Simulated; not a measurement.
# TiPt (Pm-3m): following an unstable mode, part 3 of 3

Wanted: the energy along a soft mode of TiPt (Pm-3m) and the structure at the end.

DFT PBEsol, scalar-relativistic, plane waves, PAW; PAW set soft_1.

So far. Step 5 (Energy along the mode, all amplitudes (two of the runs …): The lowest of the steps tried is at 0.22 Å, 32.8 meV/atom below the parent; the bottom of the well need not coincide with a step. Step 7 (The new phase in its own primitive cell): The largest force component left is 0.69 meV/Å and the pressure is 0.003 GPa, within the tolerances set. The cell now holds 15.49 Å³/atom. The relaxed cell has a = 4.406, c = 22.108 Å (conventional setting).

## (8) Modes of the new phase, k-mesh 9×9×9

A relaxed structure may still be a saddle point, so its zone-centre modes are computed. No field response is asked, since the mesh shows no gap.

input.yaml reads:

```yaml
crystal:
  lattice:
    - [2.2030156219, 1.2719116623, 7.3694123603]
    - [-2.2030156219, 1.2719116623, 7.3694123603]
    - [0.0, -2.5438233247, 7.3694123603]
  atoms:
    - { symbol: Ti, position: [0.2613566923, 0.2613566923, 0.2613566923] }
    - { symbol: Ti, position: [0.0, 0.0, 0.0] }
    - { symbol: Ti, position: [0.7386433077, 0.7386433077, 0.7386433077] }
    - { symbol: Ti, position: [0.5, 0.5, 0.5] }
    - { symbol: Pt, position: [0.8690564025, 0.8690564025, 0.8690564025] }
    - { symbol: Pt, position: [0.6123195655, 0.6123195655, 0.6123195655] }
    - { symbol: Pt, position: [0.3876804345, 0.3876804345, 0.3876804345] }
    - { symbol: Pt, position: [0.1309435975, 0.1309435975, 0.1309435975] }
kpoints:
  mp_grid: { grid: [9, 9, 9] }
hamiltonian:
  xc: pbesol
  pseudopotentials: { kind: paw, paw: { folder: soft_1 }, xc_functional: pbe }
scf:
  occupations: { method: methfessel_paxton, width: 0.2 }
output:
  eigenvalues: true
phonons:
  method: dfpt
```

The run is started by

```
$ dft run input.yaml --threads 4 --pin off --max-ram 10240MiB --backend cpu --events-out ev --progress --plain --runs-dir out
```

Numbers of over 12 decimals in the logs are rounded to 6 here.

Log:

```text
Engine: dft, aarch64-unknown-linux-gnu
Pseudopotentials: kind: paw
Pseudopotential: Ti, paw, valence charge 12, recommended cutoff 420 eV (normal), soft_1/Ti.paw
Pseudopotential: Pt, paw, valence charge 18, recommended cutoff 420 eV (normal), soft_1/Pt.paw
Functional definition: PBEsol
  exchange = pbesol_x
  correlation = pbesol_c
Crystal: 8 atoms, lattice volume = 123.896 Å³
Basis set: ecut = 420 eV, 2443 PW (Γ), exchange–correlation on 108×108×108 points (8 copies of the dense FFT grid, shifted against one another)
Bands: 72, of which v1, the nominal top of the filled ones, is band 60 counted from 1 (59 counted from 0)
Symmetry: 12 space group operations
k-points: 205 of 729 (irreducible under 2 space group operations, time reversal used)
Non-local potential: Ti, projectors of the file, l = 0: 3, l = 1: 2, l = 2: 3, l = 3: 1
Non-local potential: Pt, projectors of the file, l = 0: 3, l = 1: 2, l = 2: 2, l = 3: 1
PAW form: soft (Blöchl's): semilocal exchange-correlation on the pseudo side does not see the compensation charge
PAW frozen core: Ti, regenerated for the run's functional, and the local potential with it (the file was generated under x = pbe(κ = 0.804, μ = 0.219515), c = pbe(β = 0.066725))
PAW frozen core: Pt, regenerated for the run's functional, and the local potential with it (the file was generated under x = pbe(κ = 0.804, μ = 0.219515), c = pbe(β = 0.066725))
PAW one-centre angular grid: Ti, 590 points (default); XC on 64 Gauss nodes
PAW one-centre angular grid: Pt, 590 points (default); XC on 64 Gauss nodes
Initial density: superposition of atomic densities (chi_scale 0.1, normalization cell, long waves kept (reshape's long-wave potential 0.10 eV rms))
Initial wavefunctions: pseudopotential atomic-orbital guess
Functional: x = pbesol(κ = 0.804, μ = 0.123457), c = pbesol(β = 0.046)
SCF iter   1: F=—  HF=-59470.730360 eV  |F-HF|=—  |Δ(HF+E_count)|=         —  Δρ=3.66e-1  dr2=3.63e2  ethr=3.10e-3  ⟨swp⟩=3.7  Hψ=41780  notcnv=0
preconditioner: auto → Kerker (q_TF=auto, 2.714 Å⁻¹)  [metal: Δε(μ)=0.004 eV  Ē_g=3.996 eV  σ=0.200 eV  W_gap=0.02  n_scr=36 (ndim 8)  ℏωp=25.0 eV  f_vac=0.000  D(μ)=5.18/eV (n_scr^D=36)]
SCF iter   2: F=—  HF=-59450.080912 eV  |F-HF|=—  |Δ(HF+E_count)|=    2.06e1  S|Δr|=    0.00e0  Δρ=1.75e-1  dr2=9.42e1  ethr=3.10e-3  ⟨swp⟩=3.0  Hψ=30810  notcnv=0  defer=356
SCF iter   3: F=—  HF=-59444.065478 eV  |F-HF|=—  |Δ(HF+E_count)|=    6.02e0  S|Δr|=    0.00e0  Δρ=3.45e-2  dr2=1.48e0  ethr=3.10e-3  ⟨swp⟩=3.4  Hψ=38455  notcnv=0  defer=328
SCF iter   4: F=—  HF=-59443.799616 eV  |F-HF|=—  |Δ(HF+E_count)|=   2.66e-1  S|Δr|=    0.00e0  Δρ=7.67e-3  dr2=1.44e-1  ethr=1.23e-3  ⟨swp⟩=3.1  Hψ=29562  notcnv=0  defer=289
SCF iter   5: F=—  HF=-59443.781707 eV  |F-HF|=—  |Δ(HF+E_count)|=   1.79e-2  S|Δr|=    0.00e0  Δρ=2.35e-3  dr2=1.72e-2  ethr=1.20e-4  ⟨swp⟩=2.1  Hψ=16386  notcnv=0  defer=287
SCF iter   6: F=—  HF=-59443.779976 eV  |F-HF|=—  |Δ(HF+E_count)|=   1.73e-3  S|Δr|=    0.00e0  Δρ=5.59e-4  dr2=8.83e-4  ethr=1.44e-5  ⟨swp⟩=2.0  Hψ=16550  notcnv=0  defer=287
SCF iter   7: F=—  HF=-59443.779884 eV  |F-HF|=—  |Δ(HF+E_count)|=   9.19e-5  S|Δr|=    0.00e0  Δρ=1.21e-4  dr2=3.76e-5  ethr=7.36e-7  ⟨swp⟩=2.1  Hψ=17119  notcnv=0  defer=287
SCF iter   8: F=—  HF=-59443.779875 eV  |F-HF|=—  |Δ(HF+E_count)|=   9.00e-6  S|Δr|=    0.00e0  Δρ=3.44e-5  dr2=1.97e-6  ethr=3.13e-8  ⟨swp⟩=2.0  Hψ=20413  notcnv=0  defer=287
SCF iter   9: F=—  HF=-59443.780000 eV  |F-HF|=—  |Δ(HF+E_count)|=   1.24e-4  S|Δr|=    0.00e0  Δρ=1.32e-5  dr2=3.74e-7  ethr=1.64e-9  ⟨swp⟩=2.0  Hψ=16669  notcnv=0  defer=287
SCF iter  10: F=—  HF=-59443.780000 eV  |F-HF|=—  |Δ(HF+E_count)|=   5.68e-8  S|Δr|=    0.00e0  Δρ=2.07e-6  dr2=1.34e-8  ethr=3.12e-10  ⟨swp⟩=2.0  Hψ=18432  notcnv=0  defer=287
SCF iter  11: F=—  HF=-59443.780000 eV  |F-HF|=—  |Δ(HF+E_count)|=   2.12e-9  S|Δr|=    0.00e0  Δρ=4.91e-7  dr2=5.98e-10  ethr=1.12e-11  ⟨swp⟩=2.0  Hψ=19340  notcnv=0  defer=287
SCF iter  12: F=—  HF=-59443.780000 eV  |F-HF|=—  |Δ(HF+E_count)|=  8.73e-11  S|Δr|=    0.00e0  Δρ=1.36e-7  dr2=2.09e-11  ethr=1.00e-12  ⟨swp⟩=2.1  Hψ=20540  notcnv=0  defer=287
SCF iter  13: F=-59443.780000 eV  HF=-59443.780000 eV  |F-HF|=1.46e-11  |Δ(HF+E_count)|=  1.46e-11  S|Δr|=    0.00e0  Δρ=3.28e-8  dr2=2.10e-12  ethr=1.00e-12  ⟨swp⟩=10.8  Hψ=59878  notcnv=0
SCF 1 converged in 13 iterations: F = -59443.780000 eV  dr2 = 2.10e-12
[...]
DFPT response loops at Γ: preconditioner auto → Kerker (q_TF=auto, 2.714 Å⁻¹) (partly filled bands, converged f_vac=0.000); β = 1.00, the filter's whole step (`scf.mixing.beta` (0.50) is not read by the response loops under this deck's `scf.mixing.preconditioner`; to damp them name `kerker` or `kerker_dos`, under which they read `scf.mixing.beta`, and type it under 1.00, their step now; both keys bind the ground state too); Broyden in place of MSR1
```

Elapsed: 20 min, on 4 threads of Arm Neoverse V2, shared host; peak memory 5.5 GiB.

The run was cut off at the time limit after its SCF cycle had converged; no result of it is taken.

The program's message: “Warning:”

## (9) The phases reached

The phases reached along the modes that were followed are set side by side.

Energies are those of the first relaxation, on the mesh of the frozen mode; space group, volume and gap are those of the last relaxation. Phases, by row:

| mode frozen in | space group | energy from parent (meV/atom) | volume (Å³/atom) | gap on mesh (eV) | lowest zone-centre optical mode (cm⁻¹) | largest shift (Å) |
| --- | --- | --- | --- | --- | --- | --- |
| parent | Pm-3m | 0 | 15.48 | 0 | – | – |
| q = (0, -0.5, -0.5), 109i cm⁻¹ | Pmma | -165.2 | 15.11 | 0 | 70 | 0.304 |
| q = (0, -0.5, -0.5), 109i cm⁻¹ | Cmmm | -147.2 | 15.15 | 0 | 38 | 0.264 |
| q = (0, -0.5, -0.5), 109i cm⁻¹ | Pmma | -165.2 | 15.11 | 0 | 70 | 0.304 |
| q = (0.25, 0.25, 0.25), 103i cm⁻¹ | R-3m | -43.54 | 15.49 | 0 | – | 0.28 |

## (10) Summary of results

```
unstable mode of the parent                                                      : q = (0.25, 0.25, 0.25), 103i cm⁻¹
depth at the lowest point sampled                                                : 32.8 meV/atom
largest atomic shift at that point                                               : 0.22 Å
space group reached (within 0.01 Å)                                              : R-3m
energy gained over the parent (first relaxation, on the mesh of the frozen mode) : 43.5 meV/atom
volume per atom, phase reached                                                   : 15.5 Å³
```

In words: Along this mode the structure falls into R-3m, 43.5 meV/atom below the parent. At the parent's cell the well is 32.82 meV/atom deep on the steps tried, with its lowest point at a shift of 0.22 Å. Relaxing atoms and cell changes the gain by +10.72 meV/atom against the lowest step (energies at zero smearing). The modes of the phase reached were not computed on this path. Of the 4 patterns followed to their end from this parent, this one ends 122 meV/atom above the lowest, Pmma. Each path keeps the symmetry of its pattern, so a lower phase may lie along a pattern not tried. With no gap, or one that is small against the smearing, the frequencies hang on the k mesh and the smearing, most of all near Kohn anomalies. Spin-orbit coupling is left out, which can matter for the heavy elements here. The PAW files were made for PBE and serve the other functionals too. A phonon run warned that its eigensolver left some bands unconverged in a pass.

[Logs are printed without paths, hosts, clocks, repeated set-up lines and the standing remarks that a program may print on its own settings, such as how far it seeks lower states.]

[Hosts, paths, dates, database ids (printed as entryN), source tags and the programs' standing remarks are cut or masked in the printed files.]
